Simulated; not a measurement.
# From PBE to G0W0: SnS2 (layers cut from the bulk crystal), part 2 of 2

How far does one-shot GW move the PBE gap of SnS2 (layers cut from the bulk crystal)?

PBE, then G0W0 on it, plane waves, PAW. Known limits of the many-body steps: finite bands, screening cutoff and k mesh; no spin-orbit coupling in G0W0; screening cutoff under 40 eV in some runs.

So far. Step 2 (Relaxing the structure): The program's warnings for this run: structure snapped to symmetry. Step 3 (Bands along the symmetry lines): Over mesh and path the gap is 1.572 eV, from k = (0.150, 0.000, 0.000) to k = (0.500, 0.000, 0.000). The least direct gap found is 1.831 eV, at k = (0.500, 0.000, 0.000). On the 6×6×1 mesh alone the same run gives 1.576 eV, so that mesh misses an edge of PBE: 1.576 − 1.572 = +0.004 eV.

## Step 4: The quasiparticle correction

G0W0 replaces the xc potential by a self-energy built once from the orbitals of the start. Levels are corrected in the window of bands that the input names, at points of the mesh.

This step: G0W0 on PBE, plane waves, PAW; PAW set soft_1.

input.yaml

```yaml
crystal:
  lattice:
    - [3.6673868508, 0.0, 0.0]
    - [-1.8336934254, 3.1760501783, 0.0]
    - [0.0, 0.0, 29.1]
  atoms:
    - { symbol: S, position: [0.0, 0.0, 0.4490439203] }
    - { symbol: Sn, position: [0.3333333333, 0.6666666667, 0.5] }
    - { symbol: S, position: [0.6666666667, 0.3333333333, 0.5509560797] }
  periodic: [true, true, false]
kpoints:
  mp_grid: { grid: [6, 6, 1] }
hamiltonian:
  xc: pbe
  pseudopotentials: { kind: paw, paw: { folder: soft_1 } }
scf:
  occupations: { method: fixed }
  convergence: { dr2_threshold: 1.0e-10 }
gw:
  n_empty_bands: 403
  ecut_chi: 65.0
  qp_bands: [v2, c2]
  qp_kpoints: band_edges
  screening: { model: contour_deformation }
```

On the command line:

```console
dft run input.yaml --threads 4 --pin off --max-ram 17510MiB --backend cpu --events-out ev --progress --plain --runs-dir out
```

Numbers of over 12 decimals in the logs are rounded to 6 here.

The program printed:

```text
[...]
Crystal: 3 atoms, lattice volume = 338.951 Å³
Basis set: ecut = 420 eV, 6577 PW (Γ)
Bands: 17, of which v1, the nominal top of the filled ones, is band 13 counted from 1 (12 counted from 0)
Symmetry: 12 space group operations
[...]
k-points: 7 of 36
[...]
SCF iter   1: F=—  HF=-7830.068905 eV  |F-HF|=—  |Δ(HF+E_count)|=         —  Δρ=1.82e-2  dr2=1.80e0  ethr=3.10e-3  ⟨swp⟩=8.1  Hψ=776  notcnv=0  defer=12
[...]
SCF iter  11: F=-7829.543579 eV  HF=-7829.543579 eV  |F-HF|=1.55e-11  |Δ(HF+E_count)|=  6.47e-10  Δρ=4.14e-8  dr2=3.25e-12  ethr=1.00e-12  ⟨swp⟩=17.7  Hψ=983  notcnv=0
SCF 1 converged in 11 iterations: F = -7829.543579 eV  dr2 = 3.25e-12
[...]
G₀W₀ screening: q 1/7
[... further progress lines ...]
SCF converged after 11 iterations
Free energy (F): -7829.543579 eV
[...]
Internal energy: -7829.543579 eV  (E = F + TS)
E sigma→0 (E₀):  -7829.543579 eV
Fermi energy:    -6.771825 eV
[...]
--- Band table (eV; the first three rows and the last of 7) ---
  k-point 0: bands = [... 9 lower, -7.2362, -7.2362, -6.8593, -6.8593, -4.3453, -2.9139, -1.3096, -1.3096]
  k-point 1: bands = [... 9 lower, -7.8817, -7.8325, -7.4892, -6.7718, -3.8239, -2.0774, -1.1115, -0.7350]
  k-point 2: bands = [... 9 lower, -8.7769, -8.6648, -7.2876, -6.9272, -4.6850, -1.8251, -0.5612, -0.1601]
  k-point 6: bands = [... 9 lower, -10.2937, -9.8850, -7.4113, -7.4113, -4.1058, -0.6363, -0.6363, 0.7746]
--- G₀W₀: contour deformation, 6 samples at zero and on the imaginary axis and 3 off it, 36 q-points, 403 empty bands' worth ---
  eigenvalues of the whole cell's RPA ε∞ on this k-mesh (on a slab, of 1 + 4πα/V) = 1.1576, 2.4797, 2.4797; static W/v taken at q = 0 is 0.590166
  bands read: the sum over 416 bands ends inside a degenerate multiplet in 2 slots, whose members it reads at an even weight; the widest, k=0: bands 416 to 417 (counted from 1) at 1/2 each
  gw.qp_kpoints: band_edges: 7 of 7 stored k-points solved, in 1 pass; an edge of the gap read off the rows below is read off those points alone
    ik  band        ε_KS         Σx   Σc(E_QP)       V_xc       Z   E_QP_lin       E_QP  E_QP is
     0    12     -6.8593   -18.2695     1.8670   -15.9110  0.7312    -7.3567    -7.3507  root
     0    13     -6.8593   -18.2695     1.8670   -15.9110  0.7312    -7.3567    -7.3507  root
     0    14     -4.3453   -11.2679    -2.9670   -15.0476  0.7749    -3.5211    -3.5326  root
     0    15     -2.9139    -7.9457    -3.6648   -12.3070  0.7842    -2.2079    -2.2173  root
     1    12     -7.4892   -17.4302     2.4625   -14.2977  0.7187    -8.1743    -8.1592  root
     1    13     -6.7718   -18.2116     1.8726   -15.8435  0.7322    -7.2732    -7.2674  root
     1    14     -3.8239   -11.7482    -3.1909   -15.8487  0.7549    -2.8940    -2.9143  root
     1    15     -2.0774    -7.8066    -3.7336   -12.2598  0.7753    -1.3480    -1.3577  root
     2    12     -7.2876   -17.8029     2.3698   -14.7890  0.7213    -7.9447    -7.9317  root
     2    13     -6.9272   -18.1478     1.9466   -15.6791  0.7295    -7.4561    -7.4492  root
     2    14     -4.6850   -10.6650    -3.0181   -14.5067  0.7643    -3.8485    -3.8615  root
     2    15     -1.8251    -7.7583    -3.7779   -12.2726  0.7786    -1.0749    -1.0888  root
     3    12     -7.2732   -17.8551     2.3279   -14.8894  0.7212    -7.9239    -7.9111  root
     3    13     -7.0263   -18.1363     1.9908   -15.6111  0.7278    -7.5683    -7.5607  root
     3    14     -5.1957   -10.5564    -2.8433   -14.1808  0.7674    -4.4043    -4.4145  root
     3    15     -1.9859    -7.5351    -3.7602   -12.0143  0.7696    -1.2643    -1.2669  root
     4    12     -7.5686   -17.4085     2.1038   -14.7282  0.7200    -8.1565    -8.1450  root
     4    13     -7.1047   -17.8272     2.2319   -14.9821  0.7260    -7.7284    -7.7178  root
     4    14     -3.8780   -11.7383    -3.2161   -15.8848  0.7488    -2.9250    -2.9476  root
     4    15     -1.1873    -7.7211    -3.9840   -12.5097  0.7936    -0.3588    -0.3826  root
     5    12     -7.6080   -17.4732     2.2397   -14.6300  0.7167    -8.2255    -8.2116  root
     5    13     -7.1241   -17.9483     2.2437   -15.0942  0.7239    -7.7453    -7.7345  root
     5    14     -4.3366   -11.2733    -3.0420   -15.1985  0.7548    -3.4364    -3.4535  root
     5    15     -1.0254    -7.7625    -3.9267   -12.4942  0.7771    -0.2022    -0.2203  root
     6    12     -7.4113   -17.7217     2.3163   -14.7849  0.7184    -8.0445    -8.0318  root
     6    13     -7.4113   -17.7217     2.3163   -14.7849  0.7184    -8.0445    -8.0318  root
     6    14     -4.1058   -11.1434    -3.1787   -15.2349  0.7506    -3.1724    -3.1931  root
     6    15     -0.6363    -7.7874    -4.0203   -12.6442  0.7714     0.2227     0.2002  root
```

Elapsed: 1.7 min, on 4 threads of Arm Neoverse V1, shared host; peak memory 2.3 GiB; 6.5 min of CPU time.

This step gave:

```
bands summed                                    : 416
plane waves in the screening matrix             : 429
q-points in the mesh                            : 36
G0W0 gap over the corrected points              : 2.853 eV
k of the valence top                            : 0, 0.1667, 0
k of the conduction bottom                      : 0, -0.5, 0
starting gap on the mesh                        : 1.576 eV
Z at the valence top                            : 0.7322
Z at the conduction bottom                      : 0.7674
least direct G0W0 gap over the corrected points : 3.146 eV
```

Over all 7 irreducible mesh points the G0W0 gap is 2.853 eV, from k = (0.000, 0.167, 0.000) to k = (0.000, -0.500, 0.000). The PBE gap of this run on the mesh is 1.576 eV. The two states that bound the G0W0 gap lie that far apart at the start, so the correction of the gap is 2.853 − 1.576 = +1.277 eV.

Labels follow the order of the start: v1 is the top filled band, c1 the lowest empty one; levels that stay degenerate share a row, the window can cut a multiplet, doubted levels are not marked in this list, bands outside the window were not corrected, and the list may be a part of the corrected levels. Levels before and after the correction, in eV, zero at the valence-band top of each column:

|  | conduction bottom | valence top |
| --- | --- | --- |
| Kohn-Sham | 1.58 | 0.00 |
| G0W0 | 2.85 | 0.00 |

|  | level | occupation | energy (eV) |
| --- | --- | --- | --- |
| Kohn-Sham | (0 0.167 0) v2 | 2 | -0.717 |
| Kohn-Sham | (0 0.167 0) v1 | 2 | 0.000 |
| Kohn-Sham | (0 0.167 0) c1 | 0 | 2.948 |
| Kohn-Sham | (0 0.167 0) c2 | 0 | 4.694 |
| Kohn-Sham | (0 -0.5 0) v2 | 2 | -0.501 |
| Kohn-Sham | (0 -0.5 0) v1 | 2 | -0.254 |
| Kohn-Sham | (0 -0.5 0) c1 | 0 | 1.576 |
| Kohn-Sham | (0 -0.5 0) c2 | 0 | 4.786 |
| G0W0 | (0 0.167 0) v2 | 2 | -0.892 |
| G0W0 | (0 0.167 0) v1 | 2 | 0.000 |
| G0W0 | (0 0.167 0) c1 | 0 | 4.353 |
| G0W0 | (0 0.167 0) c2 | 0 | 5.910 |
| G0W0 | (0 -0.5 0) v2 | 2 | -0.644 |
| G0W0 | (0 -0.5 0) v1 | 2 | -0.293 |
| G0W0 | (0 -0.5 0) c1 | 0 | 2.853 |
| G0W0 | (0 -0.5 0) c2 | 0 | 6.000 |

The parts of the quasiparticle energy for the two states that bound the G0W0 gap, in eV on the run's own scale (QP = start + Σx + Σc − Vxc, with Σc at the quasiparticle energy):

| edge | k | band | start | Σx | Σc | Vxc | Z | QP |
| --- | --- | --- | --- | --- | --- | --- | --- | --- |
| valence top | (0.000, 0.167, 0.000) | 13 | −6.772 | −18.212 | 1.873 | −15.844 | 0.732 | −7.267 |
| conduction bottom | (0.000, -0.500, 0.000) | 14 | −5.196 | −10.556 | −2.843 | −14.181 | 0.767 | −4.415 |

## Step 5: Spin-orbit coupling in PBE

This run has two-component orbitals with spin-orbit coupling.

This step: DFT, PBE with spin-orbit coupling, plane waves, PAW; PAW set soft_1.

input.yaml

```yaml
crystal:
  lattice:
    - [3.6673868508, 0.0, 0.0]
    - [-1.8336934254, 3.1760501783, 0.0]
    - [0.0, 0.0, 29.1]
  atoms:
    - { symbol: S, position: [0.0, 0.0, 0.4490439203] }
    - { symbol: Sn, position: [0.3333333333, 0.6666666667, 0.5] }
    - { symbol: S, position: [0.6666666667, 0.3333333333, 0.5509560797] }
  periodic: [true, true, false]
kpoints:
  mp_grid: { grid: [6, 6, 1] }
  band_path:
    path:
      - [0.0, 0.0, 0.0]
      - [0.5, 0.0, 0.0]
      - [0.3333333333, 0.3333333333, 0.0]
      - [0.15, 0.0, 0.0]
    npoints: 1
hamiltonian:
  xc: pbe
  pseudopotentials: { kind: paw_fr, paw: { folder: soft_1 } }
scf:
  occupations: { method: fixed }
  n_extra_bands: 10
magnetization:
  noncollinear: true
  spin_orbit: true
output:
  eigenvalues: true
  forces: true
  stress: true
```

The program printed:

```text
[...]
non-collinear run that drives no moment, with spin-orbit: no starting moment large enough to seed its density (crystal.atoms[].spin), no starting occupations that ask for one, no magnetisation constraint and no magnetic field, so the semilocal B_xc is pinned to zero
Crystal: 3 atoms, lattice volume = 338.951 Å³
Basis set: ecut = 420 eV, 6577 PW (Γ), exchange–correlation on 50×50×400 points (8 copies of the dense FFT grid, shifted against one another)
Bands: 36, of which v1, the nominal top of the filled ones, is band 26 counted from 1 (25 counted from 0)
Symmetry: 12 space group operations + 12 with time reversal
[...]
k-points: 7 of 36
Projection manifold: j_resolved (fully-relativistic pseudo-atomic orbitals)
[...]
SCF iter   1: F=—  HF=-7832.208365 eV  |F-HF|=—  |Δ(HF+E_count)|=         —  Δρ=1.82e-2  dr2=1.78e0  dr2_m=0.00e0 (ungated)  ethr=3.10e-3  |M|=0.00e0 ∫|m|=0.00e0 μB  |m|>n=0.0e0 m-floor=0.0e0 τ_xc=0.0e0  β_m=0.30  ⟨swp⟩=8.0  Hψ=725  notcnv=0  defer=40
[...]
SCF iter   9: F=-7831.690363 eV  HF=-7831.690363 eV  |F-HF|=1.33e-9  |Δ(HF+E_count)|=   3.56e-8  Δρ=9.54e-7  dr2=2.03e-9  dr2_m=0.00e0 (ungated)  ethr=3.85e-10  |M|=0.00e0 ∫|m|=0.00e0 μB  |m|>n=0.0e0 m-floor=0.0e0 τ_xc=0.0e0  ⟨swp⟩=31.3  Hψ=1358  notcnv=0
SCF 1 converged in 9 iterations: F = -7831.690363 eV  dr2 = 2.03e-9
[...]
SCF converged after 9 iterations
Magnetization: |M| = 0.0000 μB,  M = (+0.0000, +0.0000, +0.0000) μB
Absolute magnetization: 0.0000 μB (∫|m|)
  site 0: m = (+0.0000, +0.0000, +0.0000) μB, |m| = 0.0000 μB  (R = 1.07 Å)
  site 1: m = (+0.0000, +0.0000, +0.0000) μB, |m| = 0.0000 μB  (R = 1.07 Å)
  site 2: m = (+0.0000, +0.0000, +0.0000) μB, |m| = 0.0000 μB  (R = 1.07 Å)
Free energy (F): -7831.690363 eV
[...]
Internal energy: -7831.690363 eV  (E = F + TS)
E sigma→0 (E₀):  -7831.690363 eV
Fermi energy:    -6.769083 eV
[...]
--- Forces (eV/Å), atoms counted from 1 ---
  atom   1  S      0.00000000    -0.00000000    -0.06896772
  atom   2  Sn     0.00000000     0.00000000     0.00000000
  atom   3  S      0.00000000     0.00000000     0.06896772
  max |Σ_I F_I| component: 0.00e0 eV/Å
--- 2D stress c σ (N/m, compression-positive) ---
        0.980496      -0.000000       0.000000
        0.000000       0.980496       0.000000
        0.000000       0.000000       0.000000
  P = ½ c Tr σ = 0.9805 N/m
--- Band table (eV; the first three rows and the last of 7) ---
  k-point 0: bands = [... 22 lower, -6.8803, -6.8803, -6.8341, -6.8341, -4.3397, -4.3397, -2.9524, -2.9524, ... 6 higher]
  k-point 1: bands = [... 22 lower, -7.4842, -7.4842, -6.7691, -6.7691, -3.8211, -3.8211, -2.1208, -2.1208, ... 6 higher]
  k-point 2: bands = [... 22 lower, -7.2875, -7.2875, -6.9240, -6.9240, -4.6813, -4.6813, -1.8461, -1.8461, ... 6 higher]
  k-point 6: bands = [... 22 lower, -7.4154, -7.4154, -7.4046, -7.4046, -4.1011, -4.1011, -0.7566, -0.7566, ... 6 higher]
  ° read free of the cell's end (the report's vacuum.weakly_bound_levels)
```

It took 8.2 s on 4 threads; peak memory 1.1 GiB; 31 s of CPU time.

Numbers from this step:

| Quantity | Value |
| --- | --- |
| gap | 1.575 eV |
| valence top at | k = (0.150, 0.000, 0.000) |
| conduction bottom at | M |
| least direct gap | 1.833 eV |
| cell height | 29.10 Å |
| thickness between outer atoms | 2.966 Å |
| ionisation potential (top face) | 6.765 eV |
| electron affinity (top face) | 5.190 eV |

Over mesh and listed points the gap is 1.575 eV, from k = (0.150, 0.000, 0.000) to k = (0.500, 0.000, 0.000). The least direct gap found is 1.833 eV, at k = (0.500, 0.000, 0.000). On the 6×6×1 mesh alone the same run gives 1.579 eV, so that mesh misses an edge of PBE+SOC: 1.579 − 1.575 = +0.004 eV. PBE+SOC against PBE: 1.575 − 1.572 = +0.003 eV, with the same mesh, set of files (read in its fully relativistic form for the spin-orbit run) and cutoff, and both edges at the same k points. The spin-orbit run sees mesh and listed points alone, so its gap is an upper bound: the coupling can move an edge off these points, and the change over the zone, its sign included where it is small, is not known.

## Step 6: Side by side

Each gap is the least one over the points named; times are wall times on shared hosts, not benchmarks. A G0W0 time includes the run's own self-consistent start. Runs with listed points see these and the mesh alone, so an edge that moves elsewhere is missed. Rows marked * are further runs, not shown as steps, whose inputs differ from the G0W0 step on the same start in the columns given; solver thresholds can differ too. Symmetry makes (0.500, 0.000, 0.000) and (0.000, -0.500, 0.000) one point.

| level | mesh | files, cutoff | bands summed, screening | points | gap (eV) | valence top | conduction bottom | least direct gap (eV) | time |
| --- | --- | --- | --- | --- | --- | --- | --- | --- | --- |
| PBE | 6×6×1 | soft_1 PAW, 420 eV | - | mesh and path | 1.572 | (0.150, 0.000, 0.000) | (0.500, 0.000, 0.000) | 1.831 | 2.6 s |
| PBE+SOC | 6×6×1 | soft_1 PAW, 420 eV | - | mesh and listed points | 1.575 | (0.150, 0.000, 0.000) | (0.500, 0.000, 0.000) | 1.833 | 8.2 s |
| G0W0@PBE* | 6×6×1 | soft_1 PAW, 420 eV | 179, 36 eV | all 7 irreducible mesh points | 2.867 | (0.000, 0.167, 0.000) | (0.000, -0.500, 0.000) | 3.176 | 24 s |
| G0W0@PBE | 6×6×1 | soft_1 PAW, 420 eV | 416, 65 eV | all 7 irreducible mesh points | 2.853 | (0.000, 0.167, 0.000) | (0.000, -0.500, 0.000) | 3.146 | 1.7 min |

## Step 7: Summary of results

| Quantity | Value |
| --- | --- |
| PBE gap over mesh and path | 1.572 eV, from k = (0.150, 0.000, 0.000) to k = (0.500, 0.000, 0.000) |
| G0W0@PBE gap over all 7 irreducible mesh points | 2.853 eV, from k = (0.000, 0.167, 0.000) to k = (0.000, -0.500, 0.000) |
| PBE+SOC gap over mesh and listed points | 1.575 eV |
| GW settings | 6×6×1 mesh, 403 empty bands, screening to 65 eV, PAW set soft_1 files |
| known limits | finite bands, screening cutoff and k mesh; no spin-orbit coupling in G0W0; screening cutoff under 40 eV in some runs |

**Reading.** Over all 7 irreducible mesh points the G0W0 gap is 2.853 eV, from k = (0.000, 0.167, 0.000) to k = (0.000, -0.500, 0.000). The PBE gap of this run on the mesh is 1.576 eV. The two states that bound the G0W0 gap lie that far apart at the start, so the correction of the gap is 2.853 − 1.576 = +1.277 eV. The valence state moves by −7.267 − (−6.772) = −0.495 eV and the conduction state by −4.415 − (−5.196) = +0.781 eV, on the run's own scale; with 179 bands the edge states move by −0.227 and +1.064 eV, so the split between the edges depends on the bands and cutoff. Over mesh and path, PBE puts the valence top at k = (0.150, 0.000, 0.000), where no G0W0 correction was computed. The G0W0 gap over the whole zone is therefore not known from this run; at its settings it can only be equal to or under the 2.853 eV found, and no correction is carried over from another point. For the start itself the gap is 1.572 eV over mesh and path and 1.576 eV on the mesh of the G0W0 run. From 179 bands and 36 eV to 416 bands and 65 eV the gap moves by 2.853 − 2.867 = −0.014 eV; bands and screening cutoff rise together, so their parts are not told apart. Two runs can't test a law of convergence, so the limit is not known. PBE+SOC against PBE: 1.575 − 1.572 = +0.003 eV, with the same mesh, set of files (read in its fully relativistic form for the spin-orbit run) and cutoff, and both edges at the same k points. The spin-orbit run sees mesh and listed points alone, so its gap is an upper bound: the coupling can move an edge off these points, and the change over the zone, its sign included where it is small, is not known. What spin-orbit coupling does to the G0W0 levels was not computed, so no sum with the G0W0 gap is formed. The G0W0 runs are scalar-relativistic. No pair of G0W0 runs that differ in the mesh alone is shown (6×6×1 is a supercell whose nearest images lie 22 Å apart), so the error from the mesh is not known here. G0W0 is shown with one set of atomic data (soft_1 PAW), so the error from the files is not known here. A screening cutoff under 40 eV is crude: G0W0@PBE with 179 bands at 36 eV.

[Paths, hosts, dates, memory and timing lines, banners, echoed tables and standing remarks are left out of the program output.]

[Logs are printed without paths, hosts, clocks, repeated set-up lines and the standing remarks that a program may print on its own settings, such as how far it seeks lower states.]

[Runs of the session that timed out or met a known fault of the program may be left out.]

[Cells called generated may have been cut or substituted from an entry of the Crystallography Open Database or the Materials Project.]

[Hosts, paths, dates, database ids (printed as entryN), source tags and the programs' standing remarks are cut or masked in the printed files.]
